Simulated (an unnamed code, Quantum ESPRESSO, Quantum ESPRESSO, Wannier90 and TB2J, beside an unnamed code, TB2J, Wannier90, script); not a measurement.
**LiTiTe2: exchange couplings from Wannier functions**

How far can couplings from a Wannier model of LiTiTe2 be trusted?

Calculated with Quantum ESPRESSO, Wannier90 and TB2J, beside the unnamed code; PBE, plane waves, collinear spins.

This account leaves out most program logs.

In doubt: couplings from runs with rigid moments are approximate, which bears on exchange couplings and what follows from them.

## 1. The starting structure

The structure is trigonal, space group P-3m1 (No. 164). The conventional cell has a = 4.002 Å, b = 4.002 Å, c = 6.879 Å, α = 90.00°, β = 90.00°, γ = 120.00°. Nearest to Li lie 6 Te at 2.93 Å. Nearest to Ti lie 6 Te at 2.83 Å. Nearest to Te lie 3 Ti at 2.83 Å and 3 Li at 2.93 Å. Farther neighbours and most contacts between anions are not listed.

The cell is taken from the Materials Project. The cell comes from a database of computed structures and need not be a phase that has been made.

## 2. Self-consistent run

Isotropic couplings come from the two spin channels of a collinear state, so this run has no spin–orbit coupling. It also sets the energy scale for the windows.

Starting order: parallel moments.

scf.in reads:

```
&control
  calculation = 'scf', prefix = 'w', outdir = './tmp', pseudo_dir = './pseudo'
/
&system
  ibrav = 0, nat = 4, ntyp = 3
  ecutwfc = 71
  occupations = 'smearing', smearing = 'fd', degauss = 0.003675
  nbnd = 32
  nspin = 2
  starting_magnetization(2) = 0.125
/
&electrons
  conv_thr = 1e-09, mixing_beta = 0.4, mixing_mode = 'plain', electron_maxstep = 100
/
CELL_PARAMETERS angstrom
 4.00214553 0.00000000 0.00000000
 -2.00107277 3.46595970 0.00000000
 0.00000000 0.00000000 6.87854798
ATOMIC_SPECIES
 Li 1.0 Li.upf
 Ti 1.0 Ti.upf
 Te 1.0 Te.upf
ATOMIC_POSITIONS crystal
 Li 0.00000000 0.00000000 0.50000000
 Ti 0.00000000 0.00000000 0.00000000
 Te 0.33333333 0.66666667 0.23863635
 Te 0.66666667 0.33333333 0.76136365
K_POINTS automatic
 6 6 3 0 0 0
```

Launch:

```
$ OMP_NUM_THREADS=1 mpirun -n 2 pw.x -nk 2 -in scf.in > scf.out
```

Numbers from this step:

- Fermi energy: 9.591 eV
- magnetization: 0.94 μB
- absolute magnetization: 1.18 μB

Spin moment in the sphere by atom:

| atom | spin moment in the sphere (μB) |
| --- | --- |
| Li1 | 0.001 |
| Ti2 | 0.825 |
| Te3 | -0.040 |
| Te4 | -0.040 |

The run ends ferromagnetic, in the typed pattern.

## 3. Non-self-consistent run

This interface needs every point of a uniform mesh, without symmetry, and many empty states for the outer window.

nscf.in reads:

```
&control
  calculation = 'nscf', prefix = 'w', outdir = './tmp', pseudo_dir = './pseudo', verbosity = 'low'
/
&system
  ibrav = 0, nat = 4, ntyp = 3
  ecutwfc = 71
  occupations = 'smearing', smearing = 'fd', degauss = 0.003675
  nbnd = 38
  nspin = 2
  starting_magnetization(2) = 0.125
  nosym = .true., noinv = .true.
/
&electrons
  conv_thr = 1e-09, mixing_beta = 0.4, mixing_mode = 'plain', electron_maxstep = 100, diago_full_acc = .true.
/
CELL_PARAMETERS angstrom
 4.00214553 0.00000000 0.00000000
 -2.00107277 3.46595970 0.00000000
 0.00000000 0.00000000 6.87854798
ATOMIC_SPECIES
 Li 1.0 Li.upf
 Ti 1.0 Ti.upf
 Te 1.0 Te.upf
ATOMIC_POSITIONS crystal
 Li 0.00000000 0.00000000 0.50000000
 Ti 0.00000000 0.00000000 0.00000000
 Te 0.33333333 0.66666667 0.23863635
 Te 0.66666667 0.33333333 0.76136365
K_POINTS crystal
48
 0.0000000000 0.0000000000 0.0000000000 0.02083333
 0.0000000000 0.0000000000 0.3333333333 0.02083333
 0.0000000000 0.0000000000 0.6666666667 0.02083333
 ... (the rest of the uniform mesh)
```

Launch:

```
$ OMP_NUM_THREADS=1 mpirun -n 2 pw.x -nk 2 -in nscf.in > nscf.out
```

## 4. The interface to Wannier90, spin up

Overlaps and projections are written for Wannier90; the same call with spin_component = 'down' serves the other channel.

pw2wan.in reads:

```
&inputpp
  outdir = './tmp', prefix = 'w', seedname = 'w_up'
  write_mmn = .true., write_amn = .true., spin_component = 'up'
/
```

Launch:

```
$ OMP_NUM_THREADS=1 mpirun -n 2 pw2wannier90.x -in pw2wan.in > pw2wannier90_up.out
```

## 5. A changed input

This run tests a mistake that is easy to make.

w_up.win reads:

```
num_wann = 13
num_bands = 23
exclude_bands = 1-15
dis_win_max = 18.16
dis_froz_max = 12.19
dis_num_iter = 200
dis_conv_tol = 1e-7
dis_mix_ratio = 0.8
num_iter = 100
conv_tol = 1e-6
conv_window = 4
num_print_cycles = 50
guiding_centres = true
write_hr = true
write_xyz = true
begin projections
f=0.000000,0.000000,0.000000:s;d
f=0.333333,0.666667,0.238636:s;p
f=0.666667,0.333333,0.761364:s;p
end projections
begin unit_cell_cart
ang
 4.00214553 0.00000000 0.00000000
 -2.00107277 3.46595970 0.00000000
 0.00000000 0.00000000 6.87854798
end unit_cell_cart
begin atoms_frac
Li 0.00000000 0.00000000 0.50000000
Ti 0.00000000 0.00000000 0.00000000
Te 0.33333333 0.66666667 0.23863635
Te 0.66666667 0.33333333 0.76136365
end atoms_frac
mp_grid = 4 4 3
begin kpoints
 0.0000000000 0.0000000000 0.0000000000
 0.0000000000 0.0000000000 0.3333333333
 0.0000000000 0.0000000000 0.6666666667
 ... (the rest of the uniform mesh)
end kpoints
```

Launch:

```
$ OMP_NUM_THREADS=1 wannier90.x w_up > wannier90_bad.out
```

The run ended with an error.

The program's message: “w_up.amn has too many projections to be used without selecting a subset”

The fault put into the input: num_wann against the projections.

The number of functions must equal the number of projections that were written, unless a subset of them is selected.

## 6. Subspace and localisation, spin up

Wannier90 first disentangles the subspace, then fixes the gauge.

Edit w_up.win of step 5 so:

```diff
@@ -1,2 +1,2 @@
-num_wann = 13
+num_wann = 14
 num_bands = 23
```

Launch:

```
$ OMP_NUM_THREADS=1 mpirun -n 2 wannier90.x w_up > wannier90_up.out
```

Wannier90's subspace iteration was stopped at its cap, which is common practice; the check of the interpolation is the first test of the model.

This step gave:

```
gauge-invariant spread : 22.49 Å²
diagonal spread        : 0.06713 Å²
off-diagonal spread    : 4.470 Å²
total spread           : 27.03 Å²
```

Interpolated by postw90 (geninterp) along a path through the zone, the model misses the run's bands near the Fermi energy by 21 meV r.m.s. (135 meV at most).

## 7. Wannier90, spin down

w_dn.win is the same file as w_up.win; the overlaps are those of the other spin channel.

Launch:

```
$ OMP_NUM_THREADS=1 mpirun -n 2 wannier90.x w_dn > wannier90_dn.out
```

Wannier90's subspace iteration was stopped at its cap, which is common practice; the check of the interpolation is the first test of the model.

Numbers from this step:

```yaml
gauge_invariant_spread: 23.81 Å²
diagonal_spread: 0.4886 Å²
off_diagonal_spread: 9.715 Å²
total_spread: 34.01 Å²
```

Interpolated by postw90 (geninterp) along a path through the zone, the model misses the run's bands near the Fermi energy by 41 meV r.m.s. (325 meV at most).

## 8. Couplings by TB2J, mesh 5×5×3

TB2J builds Green's functions from the two spin models and rotates the on-site exchange splitting of each magnetic atom.

Launch:

```
$ OMP_NUM_THREADS=1 wann2J.py --posfile POSCAR --efermi 9.5914 --kmesh 5 5 3 --elements Ti --prefix_up w_up --prefix_down w_dn --emin -13.6 --nz 60 --rcut 8 --np 1 --output_path TB2J_results > tb2j.out
```

exchange.out, its first lines:

```text
==========================================================================================
Information:
Exchange parameters generated by TB2J 0.9.22
 Input from collinear Wannier90 data.
 Tight binding data from ./.
 Prefix of wannier function files:w_up and w_dn.
Warning: Please check if the noise level of Wannier function Hamiltonian to make sure it is much smaller than the exchange values.

Wannier90 WS interpolation: global ndegen Wigner-Seitz weights (scheme 1).

==========================================================================================
Cell (Angstrom):
4.00214553  0.00000000  0.00000000
-2.00107277  3.46595970  0.00000000
0.00000000  0.00000000  6.87854798

==========================================================================================
Atoms:
(Note: charge and magmoms only count the wannier functions.)
Atom number        x             y             z       w_charge  w_magmom
Li1             0.00000000    0.00000000    3.43927399    0.4574    0.2267
Ti1             0.00000000    0.00000000    0.00000000    2.7936    0.9906
Te1            -0.00000002    2.31063981    1.64147158    7.0420   -0.0267
Te2             2.00107279    1.15531989    5.23707640    6.7450   -0.2593
Total                                                    17.0379    0.9312

==========================================================================================
Orbitals used in decomposition:
The name of the orbitals for the decomposition:
Ti1 : ['orb_1', 'orb_2', 'orb_3', 'orb_4', 'orb_5']

==========================================================================================
Exchange:
    i      j          R        J_iso(meV)          vector          distance(A)
----------------------------------------------------------------------------------------
   Ti1   Ti1   ( -1,   0,   0)  4.2340   (-4.002,  0.000,  0.000)  4.002
J_iso:  4.2340
Combined J tensor (meV) [J = Jiso*I + DMI_antisymmetric + Jani_symmetric]:
[[4.234 0.    0.   ]
 [0.    4.234 0.   ]
 [0.    0.    4.234]]
----------------------------------------------------------------------------------------
   Ti1   Ti1   (  1,   0,   0)  4.2340   ( 4.002,  0.000,  0.000)  4.002
J_iso:  4.2340
Combined J tensor (meV) [J = Jiso*I + DMI_antisymmetric + Jani_symmetric]:
[[4.234 0.    0.   ]
 [0.    4.234 0.   ]
 [0.    0.    4.234]]
----------------------------------------------------------------------------------------
   Ti1   Ti1   ( -1,  -1,   0)  3.6912   (-2.001, -3.466,  0.000)  4.002
J_iso:  3.6912
Combined J tensor (meV) [J = Jiso*I + DMI_antisymmetric + Jani_symmetric]:
[[3.691 0.    0.   ]
 [0.    3.691 0.   ]
 [0.    0.    3.691]]
----------------------------------------------------------------------------------------
   Ti1   Ti1   (  0,  -1,   0)  4.3062   ( 2.001, -3.466,  0.000)  4.002
J_iso:  4.3062
Combined J tensor (meV) [J = Jiso*I + DMI_antisymmetric + Jani_symmetric]:
[[4.306 0.    0.   ]
```

## 9. Couplings by TB2J, mesh 7×7×5

A finer mesh tests the convergence of the sums.

Launch:

```
$ OMP_NUM_THREADS=1 wann2J.py --posfile POSCAR --efermi 9.5914 --kmesh 7 7 5 --elements Ti --prefix_up w_up --prefix_down w_dn --emin -13.6 --nz 60 --rcut 8 --np 1 --output_path TB2J_results > tb2j.out
```

From the coarser to the finer mesh the mean of the nearest shell goes from 4.08 to 4.35 meV.

## 10. The force theorem without a model

The same theorem can be summed over the plane-wave states with the whole exchange field, which needs no model and serves as the reference.

input.yaml reads:

```yaml
crystal:
  lattice:
    - [4.0021455302, 0.0, 0.0]
    - [-2.0010727651, 3.4659596988, 0.0]
    - [0.0, 0.0, 6.87854798]
  atoms:
    - { symbol: Li, position: [0.0, 0.0, 0.5] }
    - { symbol: Ti, position: [0.0, 0.0, 0.0], spin: 1.0 }
    - { symbol: Te, position: [0.33333333, 0.66666667, 0.23863635] }
    - { symbol: Te, position: [0.66666667, 0.33333333, 0.76136365] }
magnetization:
  spin_polarized: true
kpoints:
  mp_grid: { grid: [6, 6, 3] }
scf:
  occupations: { method: fermi_dirac, width: 0.1 }
  max_iter: 120
hamiltonian:
  xc: pbe
output:
  eigenstates:
    nscf_kmesh: { grid: [7, 7, 4] }
    top_band: c70
    exchange_couplings: { magnetic: [{ species: Ti }], moments: rigid }
```

Launch:

```
$ dft run input.yaml --threads 2 --pin off --max-ram 5120MiB --backend cpu --events-out ev --progress --plain --runs-dir out
```

The job ended after 18 s (2 threads; peak memory 0.61 GiB; 33 s of CPU time).

Both sets by shell (meV; means, or a range where the pairs of a shell differ clearly):

| pair | distance (Å) | pairs | TB2J | without a model |
| --- | --- | --- | --- | --- |
| Ti-Ti | 4.002 | 6 | 4.20 to 4.49 | 1.81 |
| Ti-Ti | 6.879 | 2 | 0.397 | 0.335 |
| Ti-Ti | 6.932 | 6 | -0.428 to -0.274 | 0.105 |

## 11. Outcome

| Item | Value |
| --- | --- |
| J of Ti-Ti at 4.002 Å, TB2J (E = −Σ J e·e, ordered pairs) | 4.20 to 4.49 meV |
| J of Ti-Ti at 4.002 Å, without a model | 1.81 meV |
| r.m.s. difference over the listed pairs | 142 % of the reference |

In words: For the strongest shell of the reference, Ti-Ti at 4.002 Å, TB2J gives 4.20 to 4.49 meV and the sum without a model 1.81 meV; over all listed pairs the two differ by 142 % of the reference (r.m.s.). The TB2J set is so far off that it can't be used. TB2J takes the on-site part of the exchange splitting and leaves out spin-dependent hoppings, so its couplings hang on the Wannier functions; known faults of TB2J with misplaced Wannier centres can add to a miss. The reference is free of that choice, but its convergence in the mesh wasn't tested. Potentials (norm-conserving and PAW), meshes and smearings (0.05 and 0.1 eV) differ too, and the largest site moments are 0.82 and 0.69 μB. Both rotate rigid moments at a frozen potential, which can miss size and sign. The typed state was kept; it was not shown to be the lowest, and a real sample may order otherwise.

[Logs and program files are shortened in this print: banners, set-up blocks, solver, clock and traceback lines can be left out without a mark of their own.]

[Logs are printed without paths, hosts, clocks, repeated set-up lines and the standing remarks that a program may print on its own settings, such as how far it seeks lower states.]

[Hosts, paths, dates, database ids (printed as entryN), source tags and the programs' standing remarks are cut or masked in the printed files.]

[Where a cell is said to come from a database of computed structures, the database is the Materials Project.]

[Lattice constants of own cells that a recipe calls measured were typed without a cited source.]

[This study's Quantum ESPRESSO runs used version 7.5.]
